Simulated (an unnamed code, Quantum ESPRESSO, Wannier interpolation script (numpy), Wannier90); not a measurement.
# Spin Hall response of Pd, part 2 of 2

Aim: the intrinsic spin Hall conductivity of Pd and its change with filling.

Quantum ESPRESSO and Wannier90; PBE, plane waves, spinors with spin–orbit coupling; Wannier interpolation.

So far. Step 2 (SCF on spinors): The run, held to time reversal, converged; its Fermi energy lies at 19.80 eV on this program's zero.

In doubt: a PseudoDojo file used here is known to give poor structures and forces, which bears on pressures, cells, forces and phonons.

### Step 7. Check of the interpolation

Level of this step: PBE plane-wave DFT on spinors with spin-orbit coupling, PseudoDojo norm-conserving fully relativistic potentials; Wannier interpolation (Wannier90).

Before any sum the model is held against the path.

Input file w.win:

```
(the same file with)
geninterp = true
```

Command:

```console
$ OMP_NUM_THREADS=1 postw90.x w > geninterp.out
```

Output:

```text
[excerpt: banners, tables of k-points and intermediate centres left out]
                                    SYSTEM
                                    ------
                              Lattice Vectors (Ang)
                    a_1     0.000000   1.946500   1.946500
                    a_2     1.946500   0.000000   1.946500
                    a_3     1.946500   1.946500   0.000000
                   Unit Cell Volume:      14.75004  (Ang^3)
                        Reciprocal-Space Vectors (Ang^-1)
                    b_1    -1.613970   1.613970   1.613970
                    b_2     1.613970  -1.613970   1.613970
                    b_3     1.613970   1.613970  -1.613970
 *----------------------------------------------------------------------------*
 |   Site       Fractional Coordinate          Cartesian Coordinate (Ang)     |
 +----------------------------------------------------------------------------+
 | pd   1   0.00000   0.00000   0.00000   |    0.00000   0.00000   0.00000    |
 *----------------------------------------------------------------------------*
 *-------------------------------- POSTW90 -----------------------------------*
 |  Number of Wannier Functions               :                18             |
 |  Number of electrons per state             :                 1             |
 |  Scissor shift applied to conduction bands :             0.000             |
 |  Number of valence bands                   :       not defined             |
 |  Fermi energy (eV)                         :             0.000             |
 |  Output verbosity (1=low, 5=high)          :                 1             |
 |  Timing Level (1=low, 5=high)              :                 1             |
 |  Optimisation (0=memory, 3=speed)          :                 3             |
[... cut ...]
 |  Global interpolation k-points defined     :                 F             |
 *----------------------------------------------------------------------------*
 *----------------------------------------------------------------------------*
 *------------------------Generic Band Interpolation--------------------------*
 |  Compute Properties at given k-points      :                 T             |
 |  Calculate band gradients                  :                 F             |
 |  Write data into a single file             :                 T             |
 *----------------------------------------------------------------------------*
 *---------------------------------- K-MESH ----------------------------------*
 +----------------------------------------------------------------------------+
 |                    Distance to Nearest-Neighbour Shells                    |
 |                    ------------------------------------                    |
 |          Shell             Distance (Ang^-1)          Multiplicity         |
 |          -----             -----------------          ------------         |
 +----------------------------------------------------------------------------+
 | The b-vectors are chosen automatically                                     |
 | The following shells are used:                       1                     |
 +----------------------------------------------------------------------------+
 |                        Shell   # Nearest-Neighbours                        |
 |                        -----   --------------------                        |
 |                          1               8                                 |
 +----------------------------------------------------------------------------+
 | Completeness relation is fully satisfied [Eq. (B1), PRB 56, 12847 (1997)]  |
 +----------------------------------------------------------------------------+
 |                  b_k Vectors (Ang^-1) and Weights (Ang^2)                  |
 |                  ----------------------------------------                  |
 |            No.         b_k(x)      b_k(y)      b_k(z)        w_b           |
 |            ---        --------------------------------     --------        |
 +----------------------------------------------------------------------------+
 |                           b_k Directions (Ang^-1)                          |
 |                           -----------------------                          |
 |            No.           x           y           z                         |
 |            ---        --------------------------------                     |
 +----------------------------------------------------------------------------+
 Reading restart information from file w.chk :
 written on   at 19:24:45 ... done
 *---------------------------------------------------------------------------*
 |                      Generic Band Interpolation routines                  |
 *---------------------------------------------------------------------------*
 |                                All done.                                  |
 *---------------------------------------------------------------------------*
 All done: postw90 exiting
```

Wannier model against the run's bands. The electronic bands at the labelled points (eV, zero at the Fermi level; # counts the bands kept):

```csv
point,#5,#6,#7,#8,#9,#10,#11,#12
Γ,-2.96,-2.96,-2.65,-2.65,-1.19,-1.19,-1.19,-1.19
halfway,-2.01,-2.01,-1.52,-1.52,-1.48,-1.48,-0.62,-0.62
X,-0.09,-0.09,0.18,0.18,0.47,0.47,3.70,3.70
halfway,-0.67,-0.67,-0.32,-0.32,0.23,0.23,5.07,5.07
U,-1.95,-1.95,-0.94,-0.94,-0.13,-0.13,7.66,7.66
halfway,-3.15,-3.15,-1.35,-1.35,0.01,0.01,7.91,7.91
K,-1.95,-1.95,-0.94,-0.94,-0.13,-0.13,7.66,7.66
halfway,-2.71,-2.71,-1.93,-1.93,-1.78,-1.78,0.32,0.32
Γ,-2.96,-2.96,-2.65,-2.65,-1.19,-1.19,-1.19,-1.19
halfway,-2.76,-2.76,-2.36,-2.36,-1.15,-1.15,-0.94,-0.94
L,-2.72,-2.72,-0.11,-0.11,0.09,0.09,1.02,1.02
```

The same for DFT:

```csv
point,#5,#6,#7,#8,#9,#10,#11,#12
Γ,-2.96,-2.96,-2.65,-2.65,-1.19,-1.19,-1.19,-1.19
X,-0.09,-0.09,0.18,0.18,0.47,0.47,3.35,3.35
U,-1.98,-1.98,-0.95,-0.95,-0.13,-0.13,7.12,7.12
K,-1.98,-1.98,-0.95,-0.95,-0.13,-0.13,7.12,7.12
Γ,-2.96,-2.96,-2.65,-2.65,-1.19,-1.19,-1.19,-1.19
L,-2.72,-2.72,-0.11,-0.11,0.09,0.09,1.02,1.02
```

Numbers from this step:

* miss along the path near the Fermi energy, r.m.s.: 0.0115 eV
* miss along the path near the Fermi energy, largest: 0.058 eV

### Step 8. Sums over the zone

The spin Berry curvature peaks sharply where spin–orbit coupling splits states near the Fermi energy, so the sum is repeated on finer meshes, and a temperature smooths the occupation step.

A script takes Wannier90's subspace and gauge as they are, with no iterations of its own, and reads the exact spin matrices. Pairs of states closer than 0.02 eV are damped in the spin and orbital sums (the key broadening serves the optics alone). Meshes are rounded to multiples of the Wannier mesh, and the results are averaged over the point group, which imposes its zeros and equalities. The key l_leaves_out drops the listed p shells from the orbital operator. 

Input file berry.in:

```
seed = w
model = wannier90
reduce_mesh = true
fermi_energy = 19.79534
temperature = 300
threads = 4
electrons = 10
meshes = 42 42 42  96 96 96  138 138 138
outer_window = 12.47 59.94
frozen_window = 12.47 22.8
l_leaves_out = 2  # p shells of the metals
broadening = 0.1
```

Command:

```console
$ python berry.py berry.in
```

Output:

```text
Wannier interpolation of Berry-phase quantities

 bands 38, functions 18, k-points 216 (6 6 6), neighbours 8
 states in the outer window: 30 to 34; frozen: 10 to 12
 subspace: Omega_I = 13.8590 A^2 [...]; least singular value of the projections 1.66e-01; [...]; share on the trial orbitals 0.9923
 total spread 22.6603 A^2
   n      centre (A)                     spread (A^2)
   1    0.0000    0.0000    0.0000     1.6936
   2    0.0000    0.0000    0.0000     1.6936
   3    0.0000    0.0000    0.0000     2.1047
   4    0.0000    0.0000    0.0000     2.1047
   5    0.0000    0.0000    0.0000     2.1047
   6    0.0000    0.0000    0.0000     2.1047
[...]
sums are averaged over 96 operations of the point group (48 with time reversal)
 Fermi level of the model for 10 electrons at 300 K: 19.8128 eV (+17 meV from the typed one)
 model ready after 8 s

 anomalous Hall conductivity at the Fermi level (S/cm)
   mesh            T = 0: yz          zx          xy    |  T: yz          zx          xy       seconds   points summed
   42   42   42          0.0         0.0         0.0  |         0.0         0.0         0.0      22.2     74088
   96   96   96          0.0         0.0         0.0  |         0.0         0.0         0.0      10.1     31320
  138  138  138          0.0         0.0         0.0  |         0.0         0.0         0.0      24.2     78624
 mesh 42 42 42: spin Hall z:xy x:yz y:zx    1130.3    1130.3    1130.3; orbital     312.8     312.8     312.8; Nernst   0.000   0.000   0.000
 mesh 96 96 96: spin Hall z:xy x:yz y:zx    1128.3    1128.3    1128.3; orbital     308.4     308.4     308.4; Nernst   0.000   0.000   0.000
 mesh 138 138 138: spin Hall z:xy x:yz y:zx    1130.4    1130.4    1130.4; orbital     308.1     308.1     308.1; Nernst   0.000   0.000   0.000
 largest part removed by the averaging on the shifted mesh 42 42 42 (noise of model and mesh): ahc 0, shc 3, ohc 23

 at the Fermi level, T = 300 K: states below 10.000, density of states 2.509 /eV a cell
[...]
plasma energies xx yy zz (eV):    7.048    7.048    7.048
[...]
spin Hall conductivity ((hbar/e) S/cm); rows current, columns field
   x         0.0        0.0        0.0
             0.0        0.0     1130.4
             0.0    -1130.4        0.0
   y         0.0        0.0    -1130.4
             0.0        0.0        0.0
          1130.4        0.0        0.0
   z         0.0     1130.4        0.0
         -1130.4        0.0        0.0
             0.0        0.0        0.0
 orbital (atom-centred) Hall conductivity ((hbar/e) S/cm); rows current, columns field
   x         0.0        0.0        0.0
             0.0        0.0      308.1
             0.0     -308.1        0.0
   y         0.0        0.0     -308.1
             0.0        0.0        0.0
           308.1        0.0        0.0
   z         0.0      308.1        0.0
          -308.1        0.0        0.0
             0.0        0.0        0.0
[...]
done after 64 s
```

Elapsed: 65 s, on 4 threads; peak memory 0.26 GiB; 4 min of CPU time.

The model follows the run's bands within 1.5 eV of the Fermi energy to 12 meV r.m.s. and 58 meV at worst, inside the 50 and 400 meV that were set as limits.

On the meshes from coarse to fine the spin Hall component z:xy at 300 K reads 1130, 1128 and 1130 (hbar/e) S/cm. The last step changes it by under 1 %, so at the Fermi energy the sum has settled for this model.

T = 300 K, mesh [138, 138, 138]. Table of spin Hall conductivity, z:xy = x:yz = y:zx by shift of the Fermi energy, zero at the neutral filling:

shift of the Fermi energy (eV), spin Hall conductivity, z:xy = x:yz = y:zx ((hbar/e) S/cm) and a bar from the least value:
```
    -1.50       -117 
    -1.35       -138 
    -1.20       -113 
    -1.05        136 ####
    -0.95        256 ######
    -0.80        501 ##########
    -0.65        849 ################
    -0.50       1331 ########################
    -0.35       1716 ##############################
    -0.20       1651 #############################
    -0.05       1291 #######################
     0.00       1130 #####################
     0.05        989 ##################
     0.20        670 #############
     0.35        407 #########
     0.50        302 #######
     0.65        258 ######
     0.80        226 ######
     0.95        200 #####
     1.05        186 #####
     1.20        167 #####
     1.35        151 #####
     1.50        137 ####
```

Lorentzian half width 0.1 eV; sound only where both levels lie in the frozen window. Table of interband conductivity, Re xx = Re yy = Re zz by photon energy:

photon energy (eV), interband conductivity, Re xx = Re yy = Re zz (S/cm) and a bar from the least value:
```
   0.0000       1462 
   0.2500       3206 ##########
   0.5000       5983 ##########################
   0.7500       6640 ##############################
   1.0000       6642 ##############################
   1.2500       6390 #############################
   1.5000       5794 #########################
   1.7500       5270 ######################
   2.0000       4889 ####################
   2.2500       4517 ##################
   2.5000       4316 #################
   2.7500       3857 ##############
   3.0000       3646 #############
   3.2500       3457 ############
   3.5000       3272 ##########
   3.7500       3235 ##########
   4.0000       3123 ##########
   4.2500       2987 #########
   4.5000       2891 ########
   4.7500       3174 ##########
   5.0000       3224 ##########
   5.2500       2960 #########
   5.5000       2702 #######
   5.7500       2499 ######
   6.0000       2326 #####
```

### Step 9. Spin Hall conductivity by postw90

postw90 gives one component by its own formula, as a check of size and sign.

Input file w.win:

```
(the same file with)
berry = true
berry_task = shc
shc_method = qiao
berry_kmesh = 42 42 42
shc_alpha = 1
shc_beta = 2
shc_gamma = 3
kubo_adpt_smr = false
kubo_smr_fixed_en_width = 0.1
fermi_energy_min = 18.7953
fermi_energy_max = 20.7953
fermi_energy_step = 0.1
```

Command:

```console
$ OMP_NUM_THREADS=1 mpirun -n 4 postw90.x w > shc.out
```

Output:

```text
[excerpt: banners, tables of k-points and intermediate centres left out]
                                    SYSTEM
                                    ------
                              Lattice Vectors (Ang)
                    a_1     0.000000   1.946500   1.946500
                    a_2     1.946500   0.000000   1.946500
                    a_3     1.946500   1.946500   0.000000
                   Unit Cell Volume:      14.75004  (Ang^3)
                        Reciprocal-Space Vectors (Ang^-1)
                    b_1    -1.613970   1.613970   1.613970
                    b_2     1.613970  -1.613970   1.613970
                    b_3     1.613970   1.613970  -1.613970
 *----------------------------------------------------------------------------*
 |   Site       Fractional Coordinate          Cartesian Coordinate (Ang)     |
 +----------------------------------------------------------------------------+
 | pd   1   0.00000   0.00000   0.00000   |    0.00000   0.00000   0.00000    |
 *----------------------------------------------------------------------------*
 *-------------------------------- POSTW90 -----------------------------------*
 |  Number of Wannier Functions               :                18             |
 |  Number of electrons per state             :                 1             |
 |  Scissor shift applied to conduction bands :             0.000             |
 |  Number of valence bands                   :       not defined             |
 |  Fermi energy     :      21 steps from   18.795 to   20.795 eV             |
 |  Output verbosity (1=low, 5=high)          :                 1             |
 |  Timing Level (1=low, 5=high)              :                 1             |
 |  Optimisation (0=memory, 3=speed)          :                 3             |
[... cut ...]
 +----------------------------------------------------------------------------+
 | Completeness relation is fully satisfied [Eq. (B1), PRB 56, 12847 (1997)]  |
 +----------------------------------------------------------------------------+
 |                  b_k Vectors (Ang^-1) and Weights (Ang^2)                  |
 |                  ----------------------------------------                  |
 |            No.         b_k(x)      b_k(y)      b_k(z)        w_b           |
 |            ---        --------------------------------     --------        |
 +----------------------------------------------------------------------------+
 |                           b_k Directions (Ang^-1)                          |
 |                           -----------------------                          |
 |            No.           x           y           z                         |
 |            ---        --------------------------------                     |
 +----------------------------------------------------------------------------+
 Reading restart information from file w.chk :
 written on   at 19:24:45 ... done
 Reading overlaps from w.mmn in get_AA_R
 Reading spin matrices from w.spn in get_SS_R : Created
 Reading spin matrices from w.spn in get_SHC_R : Created
 Reading overlaps from w.mmn in get_SHC_R
 Properties calculated in module  b e r r y
   * Spin Hall Conductivity
     Qiao's SHC (Phys.Rev.B 98.214402)
     Fermi energy scan
 Calculation started
 Interpolation grid: 42 42 42
 Using fixed smearing
       fixed smearing width    0.100 eV
 Output data files related to Spin Hall conductivity:
   * w-shc-fermiscan.dat
 All done: postw90 exiting
```

T = 0 K, mesh [42, 42, 42]. Table of spin Hall conductivity, z:xy by shift of the Fermi energy, zero at the Fermi energy typed for the model:

```csv
shift of the Fermi energy (eV),"spin Hall conductivity, z:xy ((hbar/e) S/cm)"
-1.000,187
-0.900,260
-0.800,444
-0.700,709
-0.600,826
-0.500,1128
-0.400,1583
-0.300,1731
-0.200,1537
-0.100,1412
0.000,1130
0.100,810
0.200,631
0.300,454
0.400,303
0.500,246
0.600,222
0.700,201
0.800,175
0.900,160
1.000,144
```

The scan is centred on the Fermi energy typed for the model. At zero temperature and on this coarse mesh it is a rough check: at zero shift it gives 1130, and the dense sum at 300 K gave 1130 for this component. The two also damp close pairs of states differently (0.1 and 0.02 eV), which matters where spin–orbit splittings are that small.

### Step 10. Size in conductance quanta

The volume an atom is 14.75 Å³, and its cube root, d = 2.45 Å, serves as a length scale. One conductance quantum over that length gives (e²/h)/d = 3.874×10⁻⁵ S / 2.45×10⁻⁸ cm = 1581 S/cm. The computed 1130 (ħ/e) × S/cm is 0.71 of that. For a sample with a resistivity of 50 μΩ cm (σ = 2×10⁴ S/cm, a value assumed for the example) the spin Hall angle, θ = (2e/ħ) σ_s/σ, would be 2 × 1130/20000 = 11 %; authors who leave out the factor 2 quote half of that.

### Step 11. Summary of results

```json
{
 "spin Hall conductivity z:xy (spin:current,field) at 300 K": "1130 (hbar/e) S/cm",
 "Wannier functions": "18, miss along the path 12 meV r.m.s. near the Fermi energy"
}
```

In words: The spin Hall conductivity z:xy is 1130 (hbar/e) S/cm, a sizeable value. Within ±1.0 eV this spin Hall component is largest in size, about 1741, with the Fermi energy shifted by -0.30 eV; away from zero shift the mesh wasn't checked. Along the transition series the intrinsic spin Hall conductivity tends to be negative up to about seven s and d electrons an atom and positive beyond, following the sign of L·S. This crystal has 10, and its sign follows the trend. Only the intrinsic part is computed; wherever there are carriers, scattering adds side-jump and skew parts of either sign.

[Logs and program files are shortened in this print: banners, set-up blocks, solver, clock and traceback lines can be left out without a mark of their own.]

[Logs are printed without paths, hosts, clocks, repeated set-up lines and the standing remarks that a program may print on its own settings, such as how far it seeks lower states.]

[Hosts, paths, dates, database ids (printed as entryN), source tags and the programs' standing remarks are cut or masked in the printed files.]

[Where a cell is said to come from a database of computed structures, the database is the Materials Project.]

[Lattice constants of own cells that a recipe calls measured were typed without a cited source.]

[This study's Quantum ESPRESSO runs used version 7.5.]
